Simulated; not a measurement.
# The (311) face of fcc Al (9-atom slab): surface electronic structure, part 3 of 3

Wanted: the bands by layer, the work function or ionisation potential, and valence spectra of the (311) face of fcc Al (9-atom slab).

DFT, PBEsol, plane-wave PAW, default files, scalar-relativistic.

So far, work function, upper face (eV): step 3 (relaxation) 4.36.

### Step 4. Bands by layer (continued)

Regions along c: top from 14.7 to 21.8 Å, middle from 11.4 to 14.4 Å.

States with weight above 0.08 nearest the zero at (½,0) of the zone, within the window kept, -8.0 to 2.2 eV (levels that the program groups as degenerate share a row):

```csv
E (eV),"weight, total","weight, top","weight, middle"
-2.21,1.00,0.39,0.16
-1.62,1.00,0.39,0.14
-0.69,1.00,0.29,0.41
-0.56,1.00,0.36,0.26
-0.28,1.00,0.37,0.22
-0.24,1.00,0.40,0.17
1.10,1.00,0.34,0.25
1.14,1.00,0.34,0.23
1.56,1.00,0.39,0.21
1.81,1.00,0.39,0.19
```

States with weight above 0.08 nearest the zero at Γ of the zone, within the window kept, -8.0 to 2.2 eV (levels that the program groups as degenerate share a row):

```csv
E (eV),"weight, total","weight, top","weight, middle"
-3.53,1.00,0.41,0.11
-3.46,1.00,0.39,0.15
-3.03,1.00,0.35,0.28
-2.35,1.00,0.34,0.31
-1.99,1.00,0.37,0.25
-0.90,1.00,0.41,0.13
-0.73,1.00,0.34,0.24
-0.38,1.00,0.33,0.26
1.03,1.00,0.40,0.18
1.55,1.00,0.38,0.21
```

States with weight above 0.08 nearest the zero at (0,½) of the zone, within the window kept, -8.0 to 2.2 eV (levels that the program groups as degenerate share a row):

```csv
E (eV),"weight, total","weight, top","weight, middle"
-7.11,1.00,0.35,0.28
-7.02,1.00,0.34,0.30
-5.45,1.00,0.31,0.29
-5.26,1.00,0.34,0.24
-3.28,1.00,0.38,0.20
-3.18,1.00,0.41,0.16
-1.65,1.00,0.39,0.19
-0.89,1.00,0.36,0.24
1.01,1.00,0.36,0.22
1.46,1.00,0.38,0.18
```

States with weight above 0.08 nearest the zero at (½,½) of the zone, within the window kept, -8.0 to 2.2 eV (levels that the program groups as degenerate share a row):

```csv
E (eV),"weight, total","weight, top","weight, middle"
-2.21,1.00,0.39,0.16
-1.62,1.00,0.39,0.14
-0.69,1.00,0.29,0.41
-0.56,1.00,0.36,0.26
-0.28,1.00,0.37,0.22
-0.24,1.00,0.40,0.17
1.10,1.00,0.34,0.25
1.14,1.00,0.34,0.23
1.56,1.00,0.39,0.21
1.81,1.00,0.39,0.19
```

The largest force component on a free atom is 0.040 eV/Å, a little over the usual target of 0.03 eV/Å. At the Fermi level the DOS is 3.87 states/eV a cell, and on the broadened curves Al 3p holds 70 % of the total there.

### Step 5. Constant-energy maps

Analysers record intensity over the zone at fixed energy, so the same weights are taken on a square grid of wave vectors.

input.yaml

```yaml
crystal:
  lattice:
    - [2.8635066922, 0.0, 0.0]
    - [-4.2952600382, 4.7485886413, 0.0]
    - [0.0, 0.0, 25.7680268489]
  atoms:
    - { symbol: Al, position: [0.6404081908, 0.7602721271, 0.6869690683] }
    - { symbol: Al, position: [0.4559717589, 0.3039811725, 0.6442808199] }
    - { symbol: Al, position: [0.2730515398, 0.8487010264, 0.5932484914] }
    - { symbol: Al, position: [0.0909090909, 0.3939393938, 0.547384434] }
    - { symbol: Al, position: [0.9090909091, 0.9393939393, 0.5] }
    - { symbol: Al, position: [0.7272727274, 0.4848484848, 0.452615566] }
    - { symbol: Al, position: [0.5451302785, 0.0300868522, 0.4067515086] }
    - { symbol: Al, position: [0.3622100593, 0.5748067061, 0.3557191801] }
    - { symbol: Al, position: [0.1777736274, 0.1185157516, 0.3130309317] }
kpoints:
  mp_grid: { grid: [18, 18, 1] }
scf:
  occupations: { method: fermi_dirac, width: 0.05 }
  n_extra_bands: 9
hamiltonian:
  xc: pbesol
  pseudopotentials: { kind: paw }
output:
  forces: true
  write_potential: true
  volumetric_format: []
  eigenstates:
    kpoints:
      - [0.1641706, -0.1323222, 0.0]
      - [0.2686492, -0.2890402, 0.0]
      - [0.3731279, -0.4457582, 0.0]
      - [0.4776066, 0.3975238, 0.0]
      - [-0.4179147, 0.2408058, 0.0]
      - [-0.313436, 0.0840877, 0.0]
      # [... 73 more points ...]
      - [-0.1044787, 0.156718, 0.0]
      - [0.0, 0.0, 0.0]
    e_range: [-3.0, 1.5]
    unfold:
      supercell_matrix: [[1, 0, 0], [0, 1, 0], [0, 0, 1]]
      layers:
        axis: 3
        edges: [0.155231, 0.428923, 0.440769, 0.559231, 0.571077, 0.844769]
```

On the command line:

```sh
$ dft run input.yaml --threads 2 --pin off --max-ram 4096MiB --backend cpu --events-out ev --progress --plain --runs-dir out
```

Numbers of over 12 decimals in the logs are rounded to 6 here.

The program printed:

```text
[...]
Crystal: 9 atoms, lattice volume = 350.384 Å³
Basis set: ecut = 420 eV, 6861 PW (Γ), exchange–correlation on 40×90×360 points (8 copies of the dense FFT grid, shifted against one another)
Bands: 23, of which v1, the nominal top of the filled ones, is band 14 counted from 1 (13 counted from 0)
Symmetry: 4 space group operations
[...]
k-points: 91 of 324
[...]
SCF iter   1: F=—  HF=-4718.996200 eV  |F-HF|=—  |Δ(HF+E_count)|=         —  Δρ=1.05e-3  dr2=8.01e-3  ethr=1.77e-3  ⟨swp⟩=9.9  Hψ=14730  notcnv=0  defer=30
[...]
SCF iter   6: F=-4718.996768 eV  HF=-4718.996768 eV  |F-HF|=5.39e-9  |Δ(HF+E_count)|=   3.32e-7  Δρ=1.65e-6  dr2=6.96e-8  ethr=3.70e-10  ⟨swp⟩=20.8  Hψ=19226  notcnv=0
SCF 1 converged in 6 iterations: F = -4718.996768 eV  dr2 = 6.96e-8
[...]
SCF converged after 6 iterations
Free energy (F): -4718.996768 eV
[...]
Internal energy: -4718.964578 eV  (E = F + TS)
E sigma→0 (E₀):  -4718.980673 eV
Entropy (-TS):   -0.032190 eV (-3.577 meV/atom)
Fermi energy:    0.863075 eV
[...]
--- Forces (eV/Å), atoms counted from 1 ---
  atom   1  Al    -0.00000000    -0.01525566    -0.03956192
  atom   2  Al     0.00000000     0.02020560    -0.00367278
  atom   3  Al    -0.00000000    -0.00343274    -0.01286786
  atom   4  Al    -0.00000000    -0.01058199     0.04844554
  atom   5  Al     0.00000000     0.00000000     0.00000000
  atom   6  Al     0.00000000     0.01058199    -0.04844554
  atom   7  Al     0.00000000     0.00343274     0.01286786
  atom   8  Al    -0.00000000    -0.02020560     0.00367278
  atom   9  Al     0.00000000     0.01525566     0.03956192
  max |Σ_I F_I| component: 0.00e0 eV/Å
--- Band table (eV; the first three rows and the last of 91) ---
  k-point 0: bands = [... 10 lower, -1.4875, -1.1260, -0.0346, 0.1309, 0.4858, 1.8897, 2.4156, 3.1279, ... 5 higher]
  k-point 1: bands = [... 10 lower, -1.7288, -0.6902, -0.3370, 0.0285, 0.9609, 1.6170, 2.5110, 3.3506, ... 5 higher]
  k-point 2: bands = [... 10 lower, -1.2654, -0.9110, 0.0168, 0.0600, 1.1808, 1.5876, 2.6451, 3.3887, ... 5 higher]
  k-point 90: bands = [... 10 lower, -0.4469, -0.2732, 0.2257, 0.6796, 1.1973, 1.4096, 1.6078, 2.0663, ... 5 higher]
```

The job ended after 42 s (2 threads of Arm Neoverse V2, shared host; peak memory 0.92 GiB; 83 s of CPU time).

A(k, E = +0.00 eV), top over kx and ky. Zero: Fermi level; centre [0, 0, 0]; axes [1, 0, 0], [0, 1, 0].

Values in eV⁻¹, 12 rows by 16 columns, each cell a mean:
```
0.51 0.61 0.90 0.82 0.62 0.65 0.61 0.20 0.20 0.61 0.65 0.62 0.82 0.90 0.61 0.51
0.45 0.45 0.81 0.98 1.08 0.86 0.70 0.50 0.50 0.70 0.86 1.08 0.98 0.81 0.45 0.45
0.43 0.48 0.93 0.97 1.02 0.99 0.71 0.44 0.44 0.71 0.99 1.02 0.97 0.93 0.48 0.43
0.67 1.07 1.37 0.72 0.77 0.74 0.46 0.25 0.25 0.46 0.74 0.77 0.72 1.37 1.07 0.67
0.72 0.80 1.11 0.82 0.65 0.64 0.46 0.16 0.16 0.46 0.64 0.65 0.82 1.11 0.80 0.72
0.42 0.41 0.84 0.87 0.88 0.83 0.69 0.47 0.47 0.69 0.83 0.88 0.87 0.84 0.41 0.42
0.42 0.41 0.84 0.87 0.88 0.83 0.69 0.47 0.47 0.69 0.83 0.88 0.87 0.84 0.41 0.42
0.72 0.80 1.11 0.82 0.65 0.64 0.46 0.16 0.16 0.46 0.64 0.65 0.82 1.11 0.80 0.72
0.67 1.07 1.37 0.72 0.77 0.74 0.46 0.25 0.25 0.46 0.74 0.77 0.72 1.37 1.07 0.67
0.43 0.48 0.93 0.97 1.02 0.99 0.71 0.44 0.44 0.71 0.99 1.02 0.97 0.93 0.48 0.43
0.45 0.45 0.81 0.98 1.08 0.86 0.70 0.50 0.50 0.70 0.86 1.08 0.98 0.81 0.45 0.45
0.51 0.61 0.90 0.82 0.62 0.65 0.61 0.20 0.20 0.61 0.65 0.62 0.82 0.90 0.61 0.51
```
Columns: kx (Å⁻¹) from -1.83 to 1.83; rows upwards: ky (Å⁻¹) from -1.83 to 1.83.

A(k, E = -0.50 eV), top over kx and ky. Zero: Fermi level; centre [0, 0, 0]; axes [1, 0, 0], [0, 1, 0].

Ten even steps from '0' (0.16 eV⁻¹) to '9' (1.47 eV⁻¹):
```
65932503130523956
07154245654245170
27325733133752372
07285415451458270
83372401410427338
72734411011443727
43532502320523534
08164452225446180
37217816461871273
08164452225446180
43532502320523534
72734411011443727
83372401410427338
07285415451458270
27325733133752372
07154245654245170
65932503130523956
```
Columns: kx (Å⁻¹) from -1.83 to 1.83; rows upwards: ky (Å⁻¹) from -1.83 to 1.83.

Levels are drawn here with a half width of 0.2 eV, so heights of A(k,E) don't compare between steps with other widths.

In the map at +0.00 eV the intensity peaks 1.65 Å⁻¹ from the map's centre (the map runs past the first zone), and 70 % of the points pass 30 % of that peak; the grid step of 0.23 Å⁻¹ is coarse against sharp contours.

### Step 6. Other settings

This step: DFT, PBEsol, plane-wave PAW, default files, scalar-relativistic; changed: scf.occupations.width = 0.1, scf.eigensolver.kind = "davidson", basis.precision = "f64".

Some settings are changed to see whether the read-outs move.

input.yaml, the sections that differ from step 5:

```yaml
scf:
  occupations: { method: fermi_dirac, width: 0.1 }
  n_extra_bands: 9
  eigensolver: { kind: davidson }
output:
  forces: true
  write_potential: true
  volumetric_format: []
  dos:
    projected: true
    de: 0.05
    e_range: [-30, 12]
    method: { smearing: { sigma: 0.15, scheme: gaussian } }
basis:
  precision: f64
# crystal, kpoints, hamiltonian: as in step 5
```

The program printed:

```text
[...]
Crystal: 9 atoms, lattice volume = 350.384 Å³
Basis set: ecut = 420 eV, 6861 PW (Γ), exchange–correlation on 40×90×360 points (8 copies of the dense FFT grid, shifted against one another)
Bands: 23, of which v1, the nominal top of the filled ones, is band 14 counted from 1 (13 counted from 0)
Symmetry: 4 space group operations
[...]
k-points: 91 of 324
[...]
SCF iter   1: F=—  HF=-4719.042056 eV  |F-HF|=—  |Δ(HF+E_count)|=         —  Δρ=1.02e-3  dr2=6.74e-3  ethr=1.77e-3  ⟨swp⟩=15.0  Hψ=14900  notcnv=19
[...]
SCF iter   6: F=-4719.044327 eV  HF=-4719.044327 eV  |F-HF|=1.85e-8  |Δ(HF+E_count)|=   2.27e-7  Δρ=9.86e-7  dr2=1.20e-8  ethr=4.37e-10  ⟨swp⟩=4.4  Hψ=5152  notcnv=0  defer=11
the search or the solves at the SCF's close seem to have found levels that the self-consistency loop had missed (the run counts 1). By its estimate they hold under 1e-12 electrons; where the run keeps them, the occupations were computed again with them
SCF 1 converged in 6 iterations: F = -4719.044327 eV  dr2 = 1.20e-8
  Residual-converged pass: ⟨swp⟩=9.8  Hψ=12352  notcnv=0  max |occ|·‖R‖ = 9.9e-9 eV (tolerance 1.0e-8 eV)  dr2=1.30e-8  dr2_onsite=1.16e-10  max |Δocc| = 5.1e-8
[...]
SCF converged after 6 iterations
Free energy (F): -4719.044327 eV
[...]
Internal energy: -4718.917592 eV  (E = F + TS)
E sigma→0 (E₀):  -4718.980959 eV
Entropy (-TS):   -0.126736 eV (-14.082 meV/atom)
Fermi energy:    0.874223 eV
[...]
--- Forces (eV/Å), atoms counted from 1 ---
  atom   1  Al    -0.00000000    -0.00183001    -0.03757635
  atom   2  Al     0.00000000     0.01066312    -0.00303214
  atom   3  Al     0.00000000     0.00471372    -0.01089675
  atom   4  Al    -0.00000000    -0.01673918     0.05449339
  atom   5  Al     0.00000000     0.00000000     0.00000000
  atom   6  Al     0.00000000     0.01673918    -0.05449339
  atom   7  Al    -0.00000000    -0.00471372     0.01089675
  atom   8  Al    -0.00000000    -0.01066312     0.00303214
  atom   9  Al     0.00000000     0.00183001     0.03757635
  max |Σ_I F_I| component: 1.08e-18 eV/Å
--- Band table (eV; the first three rows and the last of 91) ---
  k-point 0: bands = [... 10 lower, -1.4885, -1.1269, -0.0346, 0.1299, 0.4848, 1.8900, 2.4148, 3.1268, ... 5 higher]
  k-point 1: bands = [... 10 lower, -1.7298, -0.6910, -0.3378, 0.0281, 0.9600, 1.6169, 2.5105, 3.3496, ... 5 higher]
  k-point 2: bands = [... 10 lower, -1.2665, -0.9115, 0.0165, 0.0589, 1.1805, 1.5867, 2.6446, 3.3884, ... 5 higher]
  k-point 90: bands = [... 10 lower, -0.4480, -0.2746, 0.2248, 0.6770, 1.1958, 1.4087, 1.6063, 2.0657, ... 5 higher]
```

Elapsed: 34 s, on 2 threads; peak memory 0.75 GiB; 68 s of CPU time.

This step gave:

| Item | Value |
| --- | --- |
| free energy | -4719.0443 eV |
| energy at zero smearing | -4718.9810 eV |
| smearing term TS | 0.1267 eV |
| Fermi energy | 0.8742 eV |
| DOS at the Fermi level | 3.800 states/eV/cell |
| work function, upper face | 4.346 eV |
| work function, lower face | 4.346 eV |

The DOS has structure finer than the step of the table below, so its rows give means over 0.5 eV, whole bins alone (the curve runs from -12.6 to 1.88 eV). Peaks (eV: height): total -6.42: 2.66, -0.53: 4.42, 0.57: 4.36, 1.07: 4.45; Al 3p -1.52: 2.80, -0.12: 3.07, 0.57: 2.95, 1.07: 2.91; Al 3s -6.42: 0.946, -4.53: 1.20, -2.12: 1.08, -0.53: 1.30, 0.57: 1.17, 1.07: 1.21, 1.57: 1.33.

DOS against E, zero at the Fermi level; means over each step; values in states/eV/cell:

```csv
E (eV),total,Al 3p,Al 3s
-11.5,0,0,0
-11.0,0.0716,0.0140,0.0575
-10.5,0.535,0.176,0.359
-10.0,0.801,0.381,0.419
-9.5,1.17,0.632,0.538
-9.0,1.19,0.711,0.479
-8.5,1.64,0.994,0.642
-8.0,1.85,1.17,0.681
-7.5,1.63,1.06,0.570
-7.0,2.15,1.38,0.760
-6.5,2.49,1.59,0.885
-6.0,2.22,1.45,0.759
-5.5,2.41,1.56,0.829
-5.0,2.71,1.72,0.963
-4.5,3.05,1.90,1.12
-4.0,2.82,1.86,0.937
-3.5,3.00,2.03,0.920
-3.0,3.41,2.35,1.01
-2.5,3.66,2.54,1.05
-2.0,3.53,2.51,0.956
-1.5,3.63,2.60,0.944
-1.0,3.66,2.53,1.03
-0.5,4.31,2.94,1.22
0.0,3.83,2.68,0.990
0.5,4.02,2.75,1.07
1.0,4.05,2.66,1.11
1.5,4.57,3.02,1.21
```

Side by side:

```csv
quantity,this run,base run,difference
"work function, upper face (eV)",4.3462,4.3565,-0.0103
"work function, lower face (eV)",4.3462,4.3565,-0.0103
DOS at the Fermi level (states/eV/cell),3.8005,3.874,-0.0735
```

The work function move by 0.01 eV at most against the base run, so this change doesn't matter for them.

### Step 7. Outcome

```yaml
work_function: 4.36 eV
```

What this shows: The Fermi level of the (311) face of fcc Al (9-atom slab) lies 4.36 eV below the vacuum. No level with weight over 0.3 between −3.0 and 2.2 eV at the labelled points has over 36 % of its weight in the top region and under 6 % in the middle, the test used here for a surface state; levels near these limits can still be surface states of a thicker slab. At 21.2 eV the valence spectrum has its highest listed peaks within 10.8 eV at 0.6 eV (Al 3s), 1.5 eV (Al 3s), 2.4 eV (Al 3s), 4.5 eV (Al 3s) and 6.4 eV (Al 3s). At 1486.7 eV the valence spectrum has its highest listed peaks within 12.2 eV at 0.5 eV (Al 3s), 2.5 eV (Al 3s), 4.5 eV (Al 3s), 6.4 eV (Al 3s) and 7.9 eV (Al 3s). The shell named is the one with most of the intensity, cross sections included, not always the one with most states there. In the main run, from 1486.7 eV towards hard X-rays the Al 3s share grows by 11 points, as its cross section falls more slowly with photon energy than those of the shells it gains on. Small or evenly spaced maxima in the DOS and spectra can be ripples of the k-mesh or the slab's few quantum-well levels. The slab's own atoms span 9.6 Å, so bulk bands appear as a few quantum-well levels, and states of the two faces can mix.

[Logs are printed without paths, hosts, clocks, repeated set-up lines and the standing remarks that a program may print on its own settings, such as how far it seeks lower states.]

[Hosts, paths, dates, database ids (printed as entryN), source tags and the programs' standing remarks are cut or masked in the printed files.]

[Maps of the electrostatic potential energy from the program leave out the sawtooth potential of an applied field or a dipole correction, so their vacuum need not be flat; work functions include it.]
